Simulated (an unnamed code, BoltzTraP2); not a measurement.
# ThSeO: band edges against volume

Wanted: the band edges of ThSeO over a range of volumes.

Main program and level: unnamed code; DFT LDA, scalar-relativistic, plane waves, PAW.

Most raw output is cut from this account.

### 1. The starting structure

Symmetry: P4/nmm, No. 129, tetragonal system. The conventional cell has a = 4.038 Å, b = 4.038 Å, c = 7.030 Å, α = 90.00°, β = 90.00°, γ = 90.00°. Th has 4 O at 2.38 Å and 6 Se at 3.15 to 3.87 Å and 4 Th at 3.82 Å nearest. Nearest to Se lie 6 Th at 3.15 to 3.87 Å. Nearest to O lie 4 Th at 2.38 Å. Farther neighbours and most contacts between anions are not listed.

### 2. Run at the given cell

The cell keeps its given size, so that the results do not carry the functional's error in volume. The ions relax in it.

input.yaml reads:

```yaml
crystal:
  lattice:
    - [4.038, 0.0, 0.0]
    - [0.0, 4.038, 0.0]
    - [0.0, 0.0, 7.03]
  atoms:
    - { symbol: Th, position: [0.0, 0.5, 0.18] }
    - { symbol: Th, position: [0.5, 0.0, 0.82] }
    - { symbol: Se, position: [0.0, 0.5, 0.63] }
    - { symbol: Se, position: [0.5, 0.0, 0.37] }
    - { symbol: O, position: [0.0, 0.0, 0.0] }
    - { symbol: O, position: [0.5, 0.5, 0.0] }
kpoints:
  mp_grid: { grid: [8, 8, 4] }
hamiltonian:
  xc: lda
scf:
  occupations: { method: gaussian, width: 0.02 }
output:
  forces: true
  stress: true
  eigenvalues: true
  populations: true
relax:
  adjacent_minimum: "off"
  f_tol: 0.001
  max_steps: 60
```

Launch:

```bash
$ dft run input.yaml --threads 4 --pin off --max-ram 9216MiB --backend cpu --events-out ev --progress --plain --runs-dir out
```

Wall time 19 s (4 threads of Arm Neoverse V2, shared host); peak memory 0.57 GiB; 74 s of CPU time.

The steps of the relaxation:

| step | energy less that of the first step (eV) | largest force component (eV/Å) |
| --- | --- | --- |
| 1 | 0.0000 | 0.9484 |
| 2 | 0.2628 | 2.1604 |
| 3 | -0.0675 | 0.0177 |
| 4 | -0.0676 | 0.0081 |
| 5 | -0.0676 | 0.0049 |
| 6 | -0.0676 | 0.0000 |
| 7 | -0.0676 | 0.0000 |

Relaxation step 2 was tried and not accepted.

Forces are held to the 16 operations that the run works with; a distortion that breaks them can't arise in this run.

The atoms that moved most (Å):

| atom | dx | dy | dz | length |
| --- | --- | --- | --- | --- |
| Se4 | 0.000 | 0.000 | -0.060 | 0.060 |
| Se3 | 0.000 | 0.000 | 0.060 | 0.060 |
| Th2 | 0.000 | 0.000 | -0.038 | 0.038 |
| Th1 | 0.000 | 0.000 | 0.038 | 0.038 |

Numbers from this step:

| Quantity | Value |
| --- | --- |
| free energy | -37634.7475 eV |
| pressure | -5.738 GPa |
| energy per atom | -6272.4579 eV |
| volume per atom | 19.10 Å³/atom |
| VBM k | 0, 0, 0 |
| CBM k | 0, 0, 0 |
| gap on the ground-state mesh | 0.7263 eV |
| direct gap on the ground-state mesh | 0.7263 eV |

The relaxation ends 11 meV an atom lower, with a largest force component of 3.4e-5 eV/Å.

### 3. Curvature at the band edges

Central differences along 13 directions give the curvature at each extremum. Two step lengths are used, which the caption names.

input.yaml reads:

```yaml
crystal:
  lattice:
    - [4.038, 0.0, 0.0]
    - [0.0, 4.038, 0.0]
    - [0.0, 0.0, 7.03]
  atoms:
    - { symbol: Th, position: [0.0, 0.5, 0.1853393609] }
    - { symbol: Th, position: [0.5, 0.0, 0.8146606391] }
    - { symbol: Se, position: [0.0, 0.5, 0.6384934241] }
    - { symbol: Se, position: [0.5, 0.0, 0.3615065759] }
    - { symbol: O, position: [0.0, 0.0, 0.0] }
    - { symbol: O, position: [0.5, 0.5, 0.0] }
kpoints:
  mp_grid: { grid: [8, 8, 4] }
hamiltonian:
  xc: lda
scf:
  occupations: { method: gaussian, width: 0.01 }
  n_extra_bands: 12
output:
  eigenvalues: true
  eigenstates:
    kpoints:
      - [0.0, 0.0, 0.0]
      - [0.005141341, 0.0, 0.0]
      - [0.0, 0.005141341, 0.0]
      - [0.0, 0.0, 0.008950874]
      - [0.003635477, 0.003635477, 0.0]
      - [0.003635477, -0.003635477, 0.0]
      - [0.003635477, 0.0, 0.006329224]
      - [0.003635477, 0.0, -0.006329224]
      [... 98 more points cut here ...]
checkpoint:
  read: start.run
  write: ck
  compress: false
  write_wavefunctions: false
  write_every: 100000
```

Wall time 6.6 s (4 threads); peak memory 0.58 GiB; 25 s of CPU time.

This step gave:

```
gap                             : 0.7263 eV
least direct gap at the extrema : 0.7263 eV
```

Principal masses from central differences at 0.008 and 0.03 1/Å; none where several bands meet, where no mass tensor could be fitted or where the gap at the point is too small for a parabola. Band extrema:

| band | point | k1 | k2 | k3 | valleys in the zone | degeneracy | E - E_VBM (eV) | direct gap there (eV) | m1 (m_e) | m2 (m_e) | m3 (m_e) | DOS mass of one valley (m_e) | conductivity mass (m_e) | non-parabolicity (1/eV) |
| --- | --- | --- | --- | --- | --- | --- | --- | --- | --- | --- | --- | --- | --- | --- |
| conduction | Γ | 0 | 0 | 0 | 1 | 1 | 0.7263 | 0.7263 | 0.381 | 0.381 | 1.08 | 0.539 | 0.486 | - |
| valence | Γ | 0 | 0 | 0 | 1 | 2 | 0 | 0.7263 | - | - | - | - | - | - |

Cartesian directions of the cell. Directional masses, by row:

| band | point | branch from the edge | offset from the edge (eV) | m along 100 (m_e) | m along 010 (m_e) | m along 001 (m_e) | m along 110 (m_e) | m along 101 (m_e) | m along 011 (m_e) | m along 111 (m_e) |
| --- | --- | --- | --- | --- | --- | --- | --- | --- | --- | --- |
| conduction | Γ | 1 | 0 | 0.381 | 0.381 | 1.08 | 0.381 | 0.563 | 0.563 | 0.486 |
| valence | Γ | 1 | 0 | 0.459 | 0.459 | 0.768 | 0.776 | 0.574 | 0.574 | 0.772 |
| valence | Γ | 2 | 0 | 0.187 | 0.187 | 0.768 | 0.16 | 0.3 | 0.3 | 0.218 |

The band alignment (eV, zero at the valence-band maximum):

|  | energy (eV) |
| --- | --- |
| conduction Γ | 0.73 |
| valence Γ | 0.00 |
| valence Γ | 0.00 |

The refined gap is 0.726 eV, within a few meV of the value on the ground-state mesh. Spin–orbit coupling is left out, and with these heavy atoms it can move the edges and change the masses.

### 4. Another volume, V/V0 1.05

The geometry is relaxed under the constraints or the target pressure that the input names.

The next volume of the series.

The cell differs from the one that the last finished run ended in (a 4.038 → 4.104 Å, b 4.038 → 4.104 Å, c 7.030 → 7.145 Å).

input.yaml reads:

```yaml
crystal:
  lattice:
    - [4.1042084888, 0.0, 0.0]
    - [0.0, 4.1042084888, 0.0]
    - [0.0, 0.0, 7.1452663884]
  atoms:
    - { symbol: Th, position: [0.0, 0.5, 0.1853393609] }
    - { symbol: Th, position: [0.5, 0.0, 0.8146606391] }
    - { symbol: Se, position: [0.0, 0.5, 0.6384934241] }
    - { symbol: Se, position: [0.5, 0.0, 0.3615065759] }
    - { symbol: O, position: [0.0, 0.0, 0.0] }
    - { symbol: O, position: [0.5, 0.5, 0.0] }
kpoints:
  mp_grid: { grid: [8, 8, 4] }
hamiltonian:
  xc: lda
scf:
  occupations: { method: gaussian, width: 0.02 }
output:
  forces: true
  stress: true
  eigenvalues: true
relax:
  adjacent_minimum: "off"
  f_tol: 0.001
  max_steps: 60
  cell: { stress_tol: 0.02, fix: [volume] }
```

The job ended after 41 s (4 threads; peak memory 0.58 GiB; 2.6 min of CPU time).

The steps of the relaxation:

| step | energy less that of the first step (eV) | largest force component (eV/Å) | pressure (GPa) | volume (Å³) |
| --- | --- | --- | --- | --- |
| 1 | 0.0000 | 0.4397 | -11.32 | 120.36 |
| 2 | 0.0035 | 0.8223 | -8.73 | 120.36 |
| 3 | -0.0272 | 0.1277 | -10.34 | 120.36 |
| 4 | -0.0376 | 0.0576 | -9.54 | 120.36 |
| 5 | -0.0385 | 0.0357 | -9.26 | 120.36 |
| 6 | -0.0385 | 0.0055 | -9.21 | 120.36 |
| 7 | -0.0385 | 0.0001 | -9.21 | 120.36 |
| 8* | -0.0404 | 0.0009 | -9.19 | 120.36 |
| 9 | -0.0406 | 0.0018 | -9.06 | 120.36 |
| 10 | -0.0405 | 0.0426 | -8.98 | 120.36 |
| 11 | -0.0406 | 0.0001 | -9.04 | 120.36 |
| 12* | -0.0407 | 0.0001 | -9.04 | 120.36 |

Relaxation steps marked * repeat the geometry before them on a plane-wave basis chosen anew for their cell, so energy and pressure can jump there. Relaxation steps 2, 10 were tried and not accepted.

The run keeps the 16 symmetry operations that it works with, so distortions that break them were not tested.

| conventional cell, symmetrised | before | after | change |
| --- | --- | --- | --- |
| a (Å) | 4.104 | 4.039 | -1.6 % |
| b (Å) | 4.104 | 4.039 | -1.6 % |
| c (Å) | 7.145 | 7.377 | +3.2 % |
| volume (Å³/atom) | 20.06 | 20.06 | -0.0 % |

The atoms that moved most (Å, as changes of fractional coordinates times the final cell):

| atom | dx | dy | dz | length |
| --- | --- | --- | --- | --- |
| Se3 | 0.000 | 0.000 | 0.055 | 0.055 |
| Se4 | 0.000 | 0.000 | -0.055 | 0.055 |
| Th2 | 0.000 | 0.000 | 0.045 | 0.045 |
| Th1 | 0.000 | 0.000 | -0.045 | 0.045 |

The relaxed structure:

```xyz
6
Lattice="4.0392 0.0000 0.0000 0.0000 4.0392 0.0000 0.0000 0.0000 7.3770" Properties=species:S:1:pos:R:3 pbc="T T T"
Th    0.0000    2.0196    1.3222
Th    2.0196    0.0000    6.0548
Se    0.0000    2.0196    4.7652
Se    2.0196    0.0000    2.6118
O     0.0000    0.0000    0.0000
O     2.0196    2.0196    0.0000
```

The relaxation ends with a largest force component of 8.4e-5 eV/Å.

### 5. Bands over the whole zone, V/V0 1.05

A mesh of 10×10×6 points at fixed density shows where the extrema lie and feeds the interpolation.

input.yaml reads:

```yaml
crystal:
  lattice:
    - [4.0392444763, 0.0, 0.0]
    - [0.0, 4.0392444763, 0.0]
    - [0.0, 0.0, 7.3769522748]
  atoms:
    - { symbol: Th, position: [0.0, 0.5, 0.1792321252] }
    - { symbol: Th, position: [0.5, 0.0, 0.8207678748] }
    - { symbol: Se, position: [0.0, 0.5, 0.6459523473] }
    - { symbol: Se, position: [0.5, 0.0, 0.3540476527] }
    - { symbol: O, position: [0.0, 0.0, 0.0] }
    - { symbol: O, position: [0.5, 0.5, 0.0] }
kpoints:
  mp_grid: { grid: [8, 8, 4] }
  band_path:
    path:
      - [[0.0, 0.0, 0.0], [0.0, 0.5, 0.0], [0.5, 0.5, 0.0], [0.0, 0.0, 0.0], [0.0, 0.0, 0.5], [0.0, 0.5, 0.5], [0.5, 0.5, 0.5], [0.0, 0.0, 0.5]]
      - [[0.0, 0.5, 0.0], [0.0, 0.5, 0.5]]
      - [[0.5, 0.5, 0.0], [0.5, 0.5, 0.5]]
    npoints: 8
hamiltonian:
  xc: lda
scf:
  occupations: { method: gaussian, width: 0.01 }
  n_extra_bands: 12
output:
  eigenvalues: true
  boltztrap: { nscf_kmesh: [10, 10, 6] }
checkpoint:
  read: start.run
  write: ck
  compress: false
  write_wavefunctions: false
  write_every: 100000
```

Elapsed: 7.9 s, on 4 threads; peak memory 0.55 GiB; 30 s of CPU time.

Numbers from this step:

| Property | Result |
| --- | --- |
| gap on the ground-state mesh | 0.9138 eV |
| direct gap on the ground-state mesh | 0.9138 eV |

Electronic bands along the path, in eV, zero at the Fermi level of the run; v1 is the highest filled band, c1 the lowest empty one:

| point | v4 | v3 | v2 | v1 | c1 | c2 | c3 | c4 |
| --- | --- | --- | --- | --- | --- | --- | --- | --- |
| Γ | -2.01 | -0.50 | -0.46 | -0.46 | 0.46 | 1.36 | 1.82 | 2.01 |
| halfway | -2.21 | -1.96 | -1.16 | -0.89 | 1.32 | 1.79 | 2.12 | 2.17 |
| X | -2.06 | -2.06 | -1.57 | -1.57 | 1.70 | 1.70 | 2.34 | 2.34 |
| halfway | -1.96 | -1.96 | -1.59 | -1.59 | 1.85 | 1.85 | 2.06 | 2.06 |
| M | -2.26 | -2.26 | -1.95 | -1.95 | 1.78 | 1.78 | 2.22 | 2.22 |
| halfway | -2.04 | -1.98 | -1.39 | -1.33 | 1.72 | 2.01 | 2.11 | 2.25 |
| Γ | -2.01 | -0.50 | -0.46 | -0.46 | 0.46 | 1.36 | 1.82 | 2.01 |
| halfway | -1.86 | -1.01 | -0.64 | -0.64 | 0.58 | 1.24 | 1.83 | 2.18 |
| Z | -1.66 | -1.66 | -0.88 | -0.88 | 0.79 | 1.04 | 1.83 | 2.36 |
| halfway | -1.80 | -1.51 | -1.28 | -0.72 | 1.50 | 1.68 | 2.13 | 2.14 |
| R | -1.97 | -1.97 | -1.40 | -1.40 | 1.85 | 1.85 | 2.32 | 2.32 |
| halfway | -2.06 | -2.06 | -1.80 | -1.80 | 1.96 | 1.96 | 2.09 | 2.09 |
| A | -1.92 | -1.92 | -1.83 | -1.83 | 1.92 | 1.92 | 2.15 | 2.15 |
| halfway | -2.68 | -1.61 | -1.44 | -1.14 | 1.82 | 2.04 | 2.07 | 2.12 |
| Z | -1.66 | -1.66 | -0.88 | -0.88 | 0.79 | 1.04 | 1.83 | 2.36 |
| jump to X | -2.06 | -2.06 | -1.57 | -1.57 | 1.70 | 1.70 | 2.34 | 2.34 |
| halfway | -2.02 | -2.02 | -1.48 | -1.48 | 1.79 | 1.79 | 2.31 | 2.31 |
| R | -1.97 | -1.97 | -1.40 | -1.40 | 1.85 | 1.85 | 2.32 | 2.32 |
| jump to M | -2.26 | -2.26 | -1.95 | -1.95 | 1.78 | 1.78 | 2.22 | 2.22 |
| halfway | -2.04 | -2.04 | -1.93 | -1.93 | 1.84 | 1.84 | 2.19 | 2.19 |
| A | -1.92 | -1.92 | -1.83 | -1.83 | 1.92 | 1.92 | 2.15 | 2.15 |

On this path the gap is direct, 0.91 eV, with the valence top at Γ and the conduction bottom at Γ.

### 6. Curvature at the band edges, V/V0 1.05

input.yaml, the sections that differ from step 5:

```yaml
kpoints:
  mp_grid: { grid: [8, 8, 4] }
output:
  eigenvalues: true
  eigenstates:
    kpoints:
      - [0.0, 0.0, 0.0]
      - [0.005142926, 0.0, 0.0]
      - [0.0, 0.005142926, 0.0]
      - [0.0, 0.0, 0.009392627]
      - [0.003636598, 0.003636598, 0.0]
      - [0.003636598, -0.003636598, 0.0]
      - [0.003636598, 0.0, 0.00664159]
      - [0.003636598, 0.0, -0.00664159]
      [... 98 more points cut here ...]
# crystal, hamiltonian, scf, checkpoint: as in step 5
```

Wall time 6.9 s (4 threads); peak memory 0.59 GiB.

At V/V0 = 1.05 the gap is 0.91 eV, from Γ to Γ, against 0.73 eV (Γ to Γ) at 1.

### 7. Another volume, V/V0 1.025

The cell differs from the one that the last finished run ended in (a 4.039 → 4.071 Å, b 4.039 → 4.071 Å, c 7.377 → 7.088 Å).

input.yaml reads:

```yaml
crystal:
  lattice:
    - [4.0713734143, 0.0, 0.0]
    - [0.0, 4.0713734143, 0.0]
    - [0.0, 0.0, 7.0881018084]
  atoms:
    - { symbol: Th, position: [0.0, 0.5, 0.1853393609] }
    - { symbol: Th, position: [0.5, 0.0, 0.8146606391] }
    - { symbol: Se, position: [0.0, 0.5, 0.6384934241] }
    - { symbol: Se, position: [0.5, 0.0, 0.3615065759] }
    - { symbol: O, position: [0.0, 0.0, 0.0] }
    - { symbol: O, position: [0.5, 0.5, 0.0] }
kpoints:
  mp_grid: { grid: [8, 8, 4] }
hamiltonian:
  xc: lda
scf:
  occupations: { method: gaussian, width: 0.02 }
output:
  forces: true
  stress: true
  eigenvalues: true
  write_density: true
  write_potential: true
  elf: true
  volumetric_format: npy
relax:
  adjacent_minimum: "off"
  f_tol: 0.001
  max_steps: 60
  cell: { stress_tol: 0.02, fix: [volume] }
```

Elapsed: 32 s, on 4 threads; peak memory 0.58 GiB.

The steps of the relaxation:

| step | energy less that of the first step (eV) | largest force component (eV/Å) | pressure (GPa) | volume (Å³) |
| --- | --- | --- | --- | --- |
| 1 | 0.0000 | 0.2305 | -8.72 | 117.49 |
| 2 | -0.0035 | 0.4125 | -7.36 | 117.49 |
| 3 | -0.0070 | 0.1674 | -7.47 | 117.49 |
| 4 | -0.0126 | 0.0142 | -7.76 | 117.49 |
| 5 | -0.0126 | 0.0021 | -7.80 | 117.49 |
| 6 | -0.0126 | 0.0000 | -7.81 | 117.49 |
| 7* | -0.0131 | 0.0002 | -7.80 | 117.49 |
| 8 | -0.0131 | 0.0008 | -7.77 | 117.49 |
| 9* | -0.0132 | 0.0008 | -7.77 | 117.49 |

Relaxation steps marked * repeat the geometry before them on a plane-wave basis chosen anew for their cell, so energy and pressure can jump there.

Forces are held to the 16 operations that the run works with; a distortion that breaks them can't arise in this run.

| conventional cell, symmetrised | before | after | change |
| --- | --- | --- | --- |
| a (Å) | 4.071 | 4.038 | -0.8 % |
| b (Å) | 4.071 | 4.038 | -0.8 % |
| c (Å) | 7.088 | 7.206 | +1.7 % |
| volume (Å³/atom) | 19.58 | 19.58 | +0.0 % |

The atoms that moved most (Å, as changes of fractional coordinates times the final cell):

| atom | dx | dy | dz | length |
| --- | --- | --- | --- | --- |
| Th1 | 0.000 | 0.000 | -0.019 | 0.019 |
| Th2 | 0.000 | 0.000 | 0.019 | 0.019 |
| Se3 | 0.000 | 0.000 | 0.018 | 0.018 |
| Se4 | 0.000 | 0.000 | -0.018 | 0.018 |

The relaxed structure:

```xyz
6
Lattice="4.0380 0.0000 0.0000 0.0000 4.0380 0.0000 0.0000 0.0000 7.2059" Properties=species:S:1:pos:R:3 pbc="T T T"
Th    0.0000    2.0190    1.3169
Th    2.0190    0.0000    5.8891
Se    0.0000    2.0190    4.6190
Se    2.0190    0.0000    2.5869
O     0.0000    0.0000    0.0000
O     2.0190    2.0190    0.0000
```

The relaxation ends with a largest force component of 7.5e-4 eV/Å.

### 8. Bands over the whole zone, V/V0 1.025

input.yaml reads:

```yaml
crystal:
  lattice:
    - [4.0379533973, 0.0, 0.0]
    - [0.0, 4.0379533973, 0.0]
    - [0.0, 0.0, 7.2059163267]
  atoms:
    - { symbol: Th, position: [0.0, 0.5, 0.1827471691] }
    - { symbol: Th, position: [0.5, 0.0, 0.8172528309] }
    - { symbol: Se, position: [0.0, 0.5, 0.6410001389] }
    - { symbol: Se, position: [0.5, 0.0, 0.3589998611] }
    - { symbol: O, position: [0.0, 0.0, 0.0] }
    - { symbol: O, position: [0.5, 0.5, 0.0] }
kpoints:
  mp_grid: { grid: [8, 8, 4] }
  band_path:
    path:
      - [[0.0, 0.0, 0.0], [0.0, 0.5, 0.0], [0.5, 0.5, 0.0], [0.0, 0.0, 0.0], [0.0, 0.0, 0.5], [0.0, 0.5, 0.5], [0.5, 0.5, 0.5], [0.0, 0.0, 0.5]]
      - [[0.0, 0.5, 0.0], [0.0, 0.5, 0.5]]
      - [[0.5, 0.5, 0.0], [0.5, 0.5, 0.5]]
    npoints: 8
hamiltonian:
  xc: lda
scf:
  occupations: { method: gaussian, width: 0.01 }
  n_extra_bands: 12
output:
  eigenvalues: true
  boltztrap: { nscf_kmesh: [10, 10, 6] }
checkpoint:
  read: start.run
  write: ck
  compress: false
  write_wavefunctions: false
  write_every: 100000
```

Wall time 7.9 s (4 threads); peak memory 0.54 GiB; 30 s of CPU time.

### 9. Effective masses, V/V0 1.025

input.yaml, the sections that differ from step 8:

```yaml
kpoints:
  mp_grid: { grid: [8, 8, 4] }
output:
  eigenvalues: true
  eigenstates:
    kpoints:
      - [0.0, 0.0, 0.0]
      - [0.005141282, 0.0, 0.0]
      - [0.0, 0.005141282, 0.0]
      - [0.0, 0.0, 0.009174858]
      - [0.003635435, 0.003635435, 0.0]
      - [0.003635435, -0.003635435, 0.0]
      - [0.003635435, 0.0, 0.006487604]
      - [0.003635435, 0.0, -0.006487604]
      [... 98 more points cut here ...]
# crystal, hamiltonian, scf, checkpoint: as in step 8
```

It took 7.2 s on 4 threads; peak memory 0.59 GiB; 28 s of CPU time.

At V/V0 = 1.025 the gap is 0.81 eV, from Γ to Γ, against 0.91 eV (Γ to Γ) at 1.05.

### 10. Another volume, V/V0 0.975

The cell differs from the one that the last finished run ended in (a 4.038 → 4.004 Å, b 4.038 → 4.004 Å, c 7.206 → 6.971 Å).

input.yaml reads:

```yaml
crystal:
  lattice:
    - [4.0040656225, 0.0, 0.0]
    - [0.0, 4.0040656225, 0.0]
    - [0.0, 0.0, 6.9709215766]
  atoms:
    - { symbol: Th, position: [0.0, 0.5, 0.1853393609] }
    - { symbol: Th, position: [0.5, 0.0, 0.8146606391] }
    - { symbol: Se, position: [0.0, 0.5, 0.6384934241] }
    - { symbol: Se, position: [0.5, 0.0, 0.3615065759] }
    - { symbol: O, position: [0.0, 0.0, 0.0] }
    - { symbol: O, position: [0.5, 0.5, 0.0] }
kpoints:
  mp_grid: { grid: [8, 8, 4] }
hamiltonian:
  xc: lda
scf:
  occupations: { method: gaussian, width: 0.02 }
output:
  forces: true
  stress: true
  eigenvalues: true
relax:
  adjacent_minimum: "off"
  f_tol: 0.001
  max_steps: 60
  cell: { stress_tol: 0.02, fix: [volume] }
```

Run time: 25 s. Hardware: 4 threads; peak memory 0.57 GiB.

The steps of the relaxation:

| step | energy less that of the first step (eV) | largest force component (eV/Å) | pressure (GPa) | volume (Å³) |
| --- | --- | --- | --- | --- |
| 1 | 0.0000 | 0.2540 | -2.31 | 111.76 |
| 2 | 0.0083 | 0.5169 | -3.29 | 111.76 |
| 3 | -0.0042 | 0.0262 | -2.67 | 111.76 |
| 4 | -0.0043 | 0.0138 | -2.67 | 111.76 |
| 5 | -0.0043 | 0.0004 | -2.66 | 111.76 |
| 6* | -0.0044 | 0.0004 | -2.66 | 111.76 |
| 7 | -0.0044 | 0.0004 | -2.66 | 111.76 |
| 8* | -0.0044 | 0.0004 | -2.66 | 111.76 |

Relaxation steps marked * repeat the geometry before them on a plane-wave basis chosen anew for their cell, so energy and pressure can jump there. Relaxation step 2 was tried and not accepted.

Forces are held to the 16 operations that the run works with; a distortion that breaks them can't arise in this run.

| conventional cell, symmetrised | before | after | change |
| --- | --- | --- | --- |
| a (Å) | 4.004 | 3.997 | -0.2 % |
| b (Å) | 4.004 | 3.997 | -0.2 % |
| c (Å) | 6.971 | 6.996 | +0.4 % |
| volume (Å³/atom) | 18.63 | 18.63 | -0.0 % |

The atoms that moved most (Å, as changes of fractional coordinates times the final cell):

| atom | dx | dy | dz | length |
| --- | --- | --- | --- | --- |
| Th1 | 0.000 | 0.000 | 0.012 | 0.012 |
| Th2 | 0.000 | 0.000 | -0.012 | 0.012 |
| Se3 | 0.000 | 0.000 | -0.011 | 0.011 |
| Se4 | 0.000 | 0.000 | 0.011 | 0.011 |

Final coordinates:

```xyz
6
Lattice="3.9969 0.0000 0.0000 0.0000 3.9969 0.0000 0.0000 0.0000 6.9960" Properties=species:S:1:pos:R:3 pbc="T T T"
Th    0.0000    1.9984    1.3089
Th    1.9984    0.0000    5.6871
Se    0.0000    1.9984    4.4555
Se    1.9984    0.0000    2.5405
O     0.0000    0.0000    0.0000
O     1.9984    1.9984    0.0000
```

The relaxation ends with a largest force component of 4.1e-4 eV/Å.

(Continued in part 2 of 2.)

[Launcher and loader lines and one remark on files are left out of these logs.]

[Logs are printed without paths, hosts, clocks, repeated set-up lines and the standing remarks that a program may print on its own settings, such as how far it seeks lower states.]

[Hosts, paths, dates, database ids (printed as entryN), source tags and the programs' standing remarks are cut or masked in the printed files.]
